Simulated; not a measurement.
# Simulated XPS, UPS and emission spectra of Tl, part 2 of 2

Wanted: projected DOS of Tl, weighted into photoemission and X-ray emission spectra, at several levels of theory.

DFT, PBE, plane-wave PAW, default files, scalar-relativistic (the session's first sound run).

So far. Step 2 (Self-consistent run, DOS and bands): At the Fermi level the DOS is 2.27 states/eV a cell, and on the broadened curves Tl 6p holds 79 % of the total there. Step 4 (With RPBE): Of the bands kept, 5 cross the Fermi level on this path.

In doubt: too few empty bands were carried (step 8), so the values of those runs are not to be relied on.

### Step 5. With PBEsol

This step: DFT, PBEsol, plane-wave PAW, default files, scalar-relativistic.

The run is repeated with PBEsol on the same cell, to see how much the levels hang on the functional.

Input file input.yaml:

```yaml
crystal:
  lattice:
    - [3.5086375776, 0.0, 0.0]
    - [-1.7543187888, 3.0385692748, 0.0]
    - [0.0, 0.0, 11.26560463]
  atoms:
    - { symbol: Tl, position: [0.6666666667, 0.3333333333, 0.75] }
    - { symbol: Tl, position: [0.0, 0.0, 0.5] }
    - { symbol: Tl, position: [0.3333333333, 0.6666666667, 0.25] }
    - { symbol: Tl, position: [0.0, 0.0, 0.0] }
kpoints:
  mp_grid: { grid: [12, 12, 4] }
  band_path:
    path:
      - [[0.0, 0.0, 0.0], [0.5, 0.0, 0.0], [0.333333, 0.333333, 0.0], [0.0, 0.0, 0.0], [0.0, 0.0, 0.5], [0.5, 0.0, 0.5], [0.333333, 0.333333, 0.5], [0.0, 0.0, 0.5]]
      - [[0.5, 0.0, 0.5], [0.5, 0.0, 0.0]]
      - [[0.333333, 0.333333, 0.5], [0.333333, 0.333333, 0.0]]
    npoints: 10
scf:
  occupations: { method: fermi_dirac, width: 0.05 }
  n_extra_bands: 12
hamiltonian:
  xc: pbesol
  pseudopotentials: { kind: paw }
output:
  forces: true
  stress: true
  dos:
    projected: true
    de: 0.05
    e_range: [-28, 12]
    nscf_kmesh: { grid: [18, 18, 6] }
  fatbands: true
```

On the command line:

```console
> dft run input.yaml --threads 2 --pin off --max-ram 4096MiB --backend cpu --events-out ev --progress --plain --runs-dir out
```

The job ended after 20 s (2 threads of Arm Neoverse V2, shared host; peak memory 0.54 GiB; 40 s of CPU time).

Numbers from this step:

- free energy: -45182.6099 eV
- energy at zero smearing: -45182.5985 eV
- smearing term TS: 0.02281 eV
- Fermi energy: 9.523 eV
- pressure: -1.755 GPa
- DOS at the Fermi level: 2.271 states/eV/cell

Electronic bands along the path, in eV, zero at the Fermi level; # counts the bands kept:

```csv
point,#24,#25,#26,#27,#28,#29,#30,#31
Γ,-5.12,-2.65,3.16,3.17,7.74,7.74,8.66,8.66
halfway,-4.39,-1.29,1.66,2.39,2.52,4.50,4.54,5.22
M,-4.03,-2.49,-2.18,-0.23,0.22,1.87,2.83,3.85
halfway,-3.95,-2.01,-1.69,-0.07,0.49,1.93,2.06,2.27
K,-4.11,-0.78,-0.54,-0.54,-0.37,-0.37,1.69,2.33
halfway,-4.16,-0.86,1.70,1.79,2.01,3.15,3.62,4.45
Γ,-5.12,-2.65,3.16,3.17,7.74,7.74,8.66,8.66
halfway,-5.69,-1.92,1.26,5.19,7.80,7.80,8.30,8.30
A,-6.65,-0.46,-0.46,7.28,7.28,8.00,8.00,8.00
halfway,-5.63,0.34,0.34,2.29,2.29,4.13,4.13,5.61
L,-4.49,-1.67,-1.67,-0.99,-0.99,3.48,3.48,4.26
halfway,-4.30,-1.32,-1.32,-0.58,-0.58,1.79,1.79,3.70
H,-4.34,-1.03,-1.03,0.11,0.11,0.91,0.91,1.08
halfway,-5.30,0.47,0.47,2.40,2.40,2.64,2.64,4.83
A,-6.65,-0.46,-0.46,7.28,7.28,8.00,8.00,8.00
jump to L,-4.49,-1.67,-1.67,-0.99,-0.99,3.48,3.48,4.26
halfway,-4.20,-2.24,-1.87,-0.71,-0.23,2.48,3.31,3.95
M,-4.03,-2.49,-2.18,-0.23,0.22,1.87,2.83,3.85
jump to H,-4.34,-1.03,-1.03,0.11,0.11,0.91,0.91,1.08
halfway,-4.19,-0.89,-0.89,-0.54,0.19,0.19,1.01,1.84
K,-4.11,-0.78,-0.54,-0.54,-0.37,-0.37,1.69,2.33
```

Of the projections kept (Tl s, Tl p, Tl d, not projected), the largest for each band there; the rest of the weight can lie on other orbitals:

```csv
point,#24,#25,#26,#27,#28,#29,#30,#31
Γ,Tl s 0.95,Tl p 0.99,Tl p 0.50,Tl p 0.50,Tl p 0.95,Tl p 0.95,Tl p 0.95,Tl p 0.95
M,Tl s 0.82,Tl p 0.97,Tl p 0.99,Tl p 0.68,Tl p 0.75,Tl p 0.97,Tl p 0.84,Tl p 0.98
K,Tl s 0.98,Tl p 0.98,Tl p 0.91,Tl p 0.91,Tl p 0.97,Tl p 0.97,Tl p 0.77,Tl p 0.91
Γ,Tl s 0.95,Tl p 0.99,Tl p 0.50,Tl p 0.50,Tl p 0.95,Tl p 0.95,Tl p 0.95,Tl p 0.95
A,Tl s 0.60,Tl p 0.60,Tl p 0.60,Tl p 0.63,Tl p 0.63,Tl p 0.95,Tl p 0.95,Tl p 0.95
L,Tl s 0.69,Tl p 0.76,Tl p 0.76,Tl p 0.87,Tl p 0.87,Tl p 0.91,Tl p 0.91,Tl p 0.97
```

The DOS has structure finer than the step of the table below, so its rows give means over 1 eV, whole bins alone (the curve runs from -13.2 to 7.47 eV). Peaks (eV: height): total -11.4: 70.7, -11.1: 62.5; Tl 5d -11.4: 70.1, -11.1: 62.0; Tl 6p -0.3: 2.34, 4.6: 2.48, 5.9: 2.72, 6.7: 2.92; Tl 6s -11.5: 0.444, -4.0: 2.64, -0.1: 0.456.

DOS against E, zero at the Fermi level; means over each step; values in states/eV/cell:

```csv
E (eV),total,Tl 5d,Tl 6p,Tl 6s
-12,7.83,7.73,0.0481,0.0545
-11,32.2,31.9,0.178,0.0610
-10,0.0344,0,0.00452,0.0297
-9,0.536,0.00463,0.186,0.344
-8,0.869,0.0176,0.377,0.473
-7,1.16,0.0312,0.485,0.636
-6,1.59,0.0469,0.537,1.01
-5,2.01,0.0514,0.434,1.52
-4,1.80,0.0251,0.211,1.56
-3,0.00334,0,0.00323,7.4e-5
-2,0.713,0.00602,0.636,0.0642
-1,1.95,0.0250,1.67,0.236
0,2.30,0.0256,1.81,0.430
1,1.84,0.0196,1.40,0.376
2,2.12,0.0217,1.72,0.318
3,2.32,0.0201,1.93,0.257
4,2.67,0.0169,2.28,0.199
5,2.58,0.0128,2.20,0.138
6,2.66,0.00913,2.22,0.102
```

This run's widths, added to any smearing of the DOS itself: Gaussian 0.1 eV, Lorentzian 0.05 eV. The intensity by binding energy, zero at the Fermi level; values in % of the maximum within 13 eV:

```csv
binding energy (eV),21.2 eV,60 eV,600 eV,1486.7 eV,5414.7 eV
-1.0,0.482,0.00428,0.00603,0.00569,0.00757
-0.5,1.19,0.00555,0.00955,0.00879,0.0132
0.0,44.5,0.0640,0.210,0.183,0.345
0.5,88.8,0.125,0.395,0.346,0.651
1.0,80.6,0.119,0.336,0.300,0.553
1.5,55.9,0.0772,0.230,0.204,0.382
2.0,27.1,0.0365,0.104,0.0935,0.174
2.5,3.30,0.0106,0.0205,0.0187,0.0299
3.0,0.737,0.00928,0.0157,0.0141,0.0200
3.5,1.50,0.0122,0.0362,0.0300,0.0510
4.0,41.1,0.106,0.847,0.655,1.30
4.5,34.5,0.111,0.653,0.514,0.987
5.0,36.2,0.132,0.622,0.498,0.932
5.5,39.7,0.149,0.615,0.498,0.915
6.0,34.5,0.126,0.466,0.383,0.692
6.5,31.3,0.114,0.391,0.324,0.579
7.0,28.5,0.107,0.342,0.286,0.504
7.5,25.5,0.101,0.305,0.257,0.447
8.0,21.9,0.0993,0.276,0.234,0.398
8.5,17.8,0.104,0.256,0.220,0.360
9.0,12.5,0.125,0.249,0.219,0.332
9.5,4.99,0.184,0.257,0.238,0.302
10.0,-,0.361,0.363,0.363,0.365
10.5,-,1.16,1.16,1.16,1.16
11.0,-,78.1,78.1,78.1,78.0
11.5,-,87.0,87.1,87.1,87.1
12.0,-,1.52,1.52,1.52,1.52
12.5,-,0.406,0.406,0.406,0.407
13.0,-,0.193,0.194,0.193,0.194
```

Spectra as before, but with a recipe of its own (widths, and in some runs the light), which changes peak heights and what is resolved: Gaussian 0.1 eV, Lorentzian 0.05 eV plus 0 times the binding energy, unpolarised light, analyser at 90°, Fermi edge at 300 K; some photon energies differ too.

Side by side:

```csv
quantity,this run,base run,difference
DOS at the Fermi level (states/eV/cell),2.2705,2.2747,-0.00420
```

### Step 6. All-electron datasets

This step: DFT, PBE, all-electron PAW with datasets made for the crystal, scalar-relativistic.

Datasets made for this crystal, with the cores solved again in each pass, check the frozen files.

Changes to input.yaml since step 5:

```diff
@@ -22,4 +22,4 @@
 hamiltonian:
-  xc: pbesol
-  pseudopotentials: { kind: paw }
+  xc: pbe
+  pseudopotentials: { kind: all_electron, datasets: crystal }
 output:
```

Run time: 42 s. Hardware: 2 threads; peak memory 1 GiB.

Numbers from this step:

```
free energy                                    : -2203104.8030 eV
energy at zero smearing                        : -2203104.7915 eV
smearing term TS                               : 0.02291 eV
Fermi energy                                   : 14.71 eV
pressure                                       : 1.150 GPa
share of occupied states in no projected shell : 0.1427 of the occupied states in the window
DOS at the Fermi level                         : 2.275 states/eV/cell
```

The electronic bands at the labelled points (eV, zero at the Fermi level; # counts the bands kept):

```csv
point,#24,#25,#26,#27,#28,#29,#30,#31
Γ,-5.14,-2.64,3.15,3.17,7.72,7.72,8.65,8.65
halfway,-4.40,-1.28,1.66,2.38,2.52,4.49,4.53,5.22
M,-4.04,-2.48,-2.17,-0.24,0.22,1.88,2.83,3.84
halfway,-3.96,-2.00,-1.69,-0.07,0.49,1.93,2.06,2.27
K,-4.13,-0.78,-0.54,-0.54,-0.37,-0.37,1.69,2.32
halfway,-4.17,-0.86,1.69,1.79,2.01,3.14,3.61,4.45
Γ,-5.14,-2.64,3.15,3.17,7.72,7.72,8.65,8.65
halfway,-5.70,-1.91,1.26,5.18,7.79,7.79,8.29,8.29
A,-6.66,-0.46,-0.46,7.27,7.27,7.99,7.99,7.99
halfway,-5.64,0.34,0.34,2.29,2.29,4.12,4.12,5.61
L,-4.50,-1.66,-1.66,-0.99,-0.99,3.47,3.47,4.26
halfway,-4.31,-1.32,-1.32,-0.58,-0.58,1.79,1.79,3.69
H,-4.35,-1.03,-1.03,0.11,0.11,0.91,0.91,1.08
halfway,-5.32,0.47,0.47,2.40,2.40,2.63,2.63,4.83
A,-6.66,-0.46,-0.46,7.27,7.27,7.99,7.99,7.99
jump to L,-4.50,-1.66,-1.66,-0.99,-0.99,3.47,3.47,4.26
halfway,-4.21,-2.23,-1.87,-0.71,-0.23,2.48,3.31,3.95
M,-4.04,-2.48,-2.17,-0.24,0.22,1.88,2.83,3.84
jump to H,-4.35,-1.03,-1.03,0.11,0.11,0.91,0.91,1.08
halfway,-4.21,-0.88,-0.88,-0.54,0.20,0.20,1.01,1.84
K,-4.13,-0.78,-0.54,-0.54,-0.37,-0.37,1.69,2.32
```

Of the projections kept (Tl s, Tl p, Tl d, Tl f, not projected), the largest for each band there; the rest of the weight can lie on other orbitals:

```csv
point,#24,#25,#26,#27,#28,#29,#30,#31
Γ,Tl s 0.61,not projected 0.69,not projected 0.53,not projected 0.52,Tl p 0.53,Tl p 0.53,Tl p 0.54,Tl p 0.54
M,Tl s 0.61,not projected 0.68,not projected 0.68,not projected 0.55,not projected 0.55,not projected 0.61,not projected 0.62,not projected 0.55
K,Tl s 0.69,not projected 0.64,not projected 0.65,not projected 0.65,not projected 0.64,not projected 0.64,not projected 0.54,not projected 0.57
Γ,Tl s 0.61,not projected 0.69,not projected 0.53,not projected 0.52,Tl p 0.53,Tl p 0.53,Tl p 0.54,Tl p 0.54
A,Tl s 0.48,not projected 0.58,not projected 0.58,not projected 0.49,not projected 0.49,Tl p 0.53,Tl p 0.53,Tl p 0.53
L,Tl s 0.53,not projected 0.60,not projected 0.60,not projected 0.63,not projected 0.63,not projected 0.56,not projected 0.56,not projected 0.55
```

Of the bands kept, 5 cross the Fermi level on this path.

### Step 7. A coarser DOS mesh

This step: DFT, PBE, plane-wave PAW, default files, scalar-relativistic.

A coarser mesh is cheaper; this run shows what it does to the DOS.

input.yaml, the sections that differ from step 6:

```yaml
kpoints:
  mp_grid: { grid: [12, 12, 4] }
hamiltonian:
  xc: pbe
  pseudopotentials: { kind: paw }
output:
  forces: true
  stress: true
  dos:
    projected: true
    de: 0.05
    e_range: [-28, 12]
    nscf_kmesh: { grid: [6, 6, 2] }
# crystal, scf: as in step 6
```

The job ended after 5.9 s (2 threads; peak memory 0.47 GiB).

Numbers from this step:

```
free energy                                    : -45776.5185 eV
energy at zero smearing                        : -45776.5071 eV
Fermi energy                                   : 9.734 eV
pressure                                       : 1.142 GPa
share of occupied states in no projected shell : 0.0014 of the occupied states in the window
DOS at the Fermi level                         : 3.226 states/eV/cell
```

Maxima picked by a test of local sharpness, so broad peaks and shoulders can be missing; peaks within 0.45 eV of a curve's cut are left out. Valence peaks, by row:

```csv
photon energy (eV),binding energy (eV),height (% of the maximum within 13 eV),main shell,its share (%)
21.2,5.8,41.63,Tl 6p,55.81
21.2,1.15,100,Tl 6p,95.98
21.2,0.2,71.74,Tl 6p,92.59
150,11.4,100,Tl 5d,99.88
1487,11.4,100,Tl 5d,99.93
5950,11.4,100,Tl 5d,99.83
8048,11.4,100,Tl 5d,99.78
```

Spectra as before, but with a recipe of its own (widths, and in some runs the light), which changes peak heights and what is resolved: Gaussian 0.3 eV, Lorentzian 0.05 eV plus 0.05 times the binding energy, linear light, analyser at 54.7°, Fermi edge at 77 K; some photon energies differ too.

Side by side:

```csv
quantity,this run,base run,difference
DOS at the Fermi level (states/eV/cell),3.2262,2.2747,0.951
```

### Step 8. Another try

In this try the input is made faulty on purpose, to show what that does.

This step: DFT, PBE, plane-wave PAW, default files, scalar-relativistic; changed: scf.occupations = {"method": "fermi_dirac", "width": 5.0}, scf.max_iter = 80.

Changes to input.yaml since step 7:

```diff
@@ -13,4 +13,5 @@
 scf:
-  occupations: { method: fermi_dirac, width: 0.05 }
+  occupations: { method: fermi_dirac, width: 5.0 }
   n_extra_bands: 12
+  max_iter: 80
 hamiltonian:
@@ -25,2 +26,2 @@
     e_range: [-28, 12]
-    nscf_kmesh: { grid: [6, 6, 2] }
+    nscf_kmesh: { grid: [18, 18, 6] }
```

Elapsed: 16 s, on 2 threads; peak memory 0.53 GiB; 31 s of CPU time.

Residual by cycle:

cycle, log10 residual and a bar from the least value:
```
        1        0.9 ##############################
        2        0.2 ############################
        3       -1.1 #######################
        4       -2.5 ##################
        5       -3.4 ###############
        6       -4.7 ###########
        7       -5.8 ########
        8       -6.9 ####
        9       -8.0
```

The run finished. A setting was moved off its sound value on purpose, so it serves as a test and not as the result.

The fault put into the input: a smearing of electronvolts (scf.occupations = {"method": "fermi_dirac", "width": 5.0}).

Side by side:

```csv
quantity,this run,sound run,difference
free energy (eV),-45855.67,-45776.52,-79.2
energy at zero smearing (eV),-45779.74,-45776.51,-3.23
smearing term TS (eV),151.86,0.022910,152
Fermi energy (eV),9.2926,9.7339,-0.441
gap by band count (eV),-4.0936,-4.2775,0.184
pressure (GPa),33.805,1.1417,32.7
share of occupied states in no projected shell (of the occupied states in the window),0.0011,0.0013,-2.0e-4
DOS at the Fermi level (states/eV/cell),2.6617,2.2747,0.387
```

The two runs differ clearly in the pressure: 33.8 GPa against 1.14 GPa.

### Step 9. Another try

This step: DFT, PBE, plane-wave PAW, default files, scalar-relativistic; changed: crystal.atoms[0].spin = 2.0, scf.max_iter = 80.

input.yaml, the sections that differ from step 8:

```yaml
crystal:
  lattice:
    - [3.5086375776, 0.0, 0.0]
    - [-1.7543187888, 3.0385692748, 0.0]
    - [0.0, 0.0, 11.26560463]
  atoms:
    - { symbol: Tl, position: [0.6666666667, 0.3333333333, 0.75], spin: 2.0 }
    - { symbol: Tl, position: [0.0, 0.0, 0.5] }
    - { symbol: Tl, position: [0.3333333333, 0.6666666667, 0.25] }
    - { symbol: Tl, position: [0.0, 0.0, 0.0] }
scf:
  occupations: { method: fermi_dirac, width: 0.05 }
  n_extra_bands: 12
  max_iter: 80
# kpoints, hamiltonian, output: as in step 8
```

Run time: 0.02 s. Hardware: 2 threads; peak memory 0.031 GiB.

The program refused the input before any cycle.

The program's message: “Error: inconsistent input (magnetization.spin_polarized): false but per-atom `spin:`, `per_species`, `initial_magnetization`, `magnetic_field`, or `spin_locking` is set”

The change that led to it: crystal.atoms[0].spin = 2.0.

### Step 10. Results

```json
{
  "least gap on the mesh and the path": "under 0.05 eV or none",
  "strongest listed peak within 13 eV of the zero, at 1486.7 eV": "11.3 eV binding, mostly Tl 5d",
  "strongest listed peak within 13 eV of the zero, at 21.2 eV": "0.3 eV binding, mostly Tl 6p",
  "Tl 5d centre of the filled part": "-11.34 eV (10.0 states an atom)",
  "PBE (21 s on 2 threads)": "no clear gap, highest Al Kα peak within 13 eV at 11.3 eV (Tl 5d)",
  "spin–orbit (4.7 min on 2 threads)": "no clear gap, highest Al Kα peak within 13 eV at 10.2 eV (Tl 5d)",
  "RPBE (21 s on 2 threads)": "no clear gap, highest Al Kα peak within 13 eV at 11.4 eV (Tl 5d)",
  "PBEsol (20 s on 2 threads)": "no clear gap, highest Al Kα peak within 13 eV at 11.4 eV (Tl 5d)",
  "all-electron datasets (42 s on 2 threads)": "no clear gap, highest Al Kα peak within 13 eV at 11.4 eV (Tl 5d)",
  "coarse-dos (5.9 s on 2 threads)": "no clear gap, highest Al Kα peak within 13 eV at 11.4 eV (Tl 5d)"
}
```

What this shows: Tl is without a gap at the base level, and its valence spectrum changes with photon energy as the shells' cross sections do. At 21.2 eV the valence spectrum has its highest listed peaks within 9.65 eV at 0.3 eV (Tl 6p), 4.2 eV (Tl 6s) and 5.3 eV (Tl 6s). At 1486.7 eV the valence spectrum has its highest listed peak within 12.9 eV at 11.3 eV (Tl 5d). The shell named is the one with most of the intensity, cross sections included, not always the one with most states there. At 21.2 eV the area is led by Tl 6p (69 %), at 9251.7 eV by Tl 5d (92 %), a shell that the model's window at 21.2 eV leaves out. These are Kohn–Sham levels; self-energy shifts and satellites are missing. Semilocal functionals underbind filled localised shells, so the Tl 5d peak should lie deeper in a measurement, and spin–orbit coupling splits d and f lines of heavy atoms. Each run has its own recipe for the spectra (widths, photon energies, in some runs the light), so peak heights and places can differ between runs for that reason too. The structure comes from a computed Materials Project entry, not from a measurement.

[Logs are printed without paths, hosts, clocks, repeated set-up lines and the standing remarks that a program may print on its own settings, such as how far it seeks lower states.]

[Hosts, paths, dates, database ids (printed as entryN), source tags and the programs' standing remarks are cut or masked in the printed files.]

[Maps of the electrostatic potential energy from the program leave out the sawtooth potential of an applied field or a dipole correction, so their vacuum need not be flat; work functions include it.]

[Peak lists hold at most the 14 tallest peaks of each spectrum; further lines can be left out.]
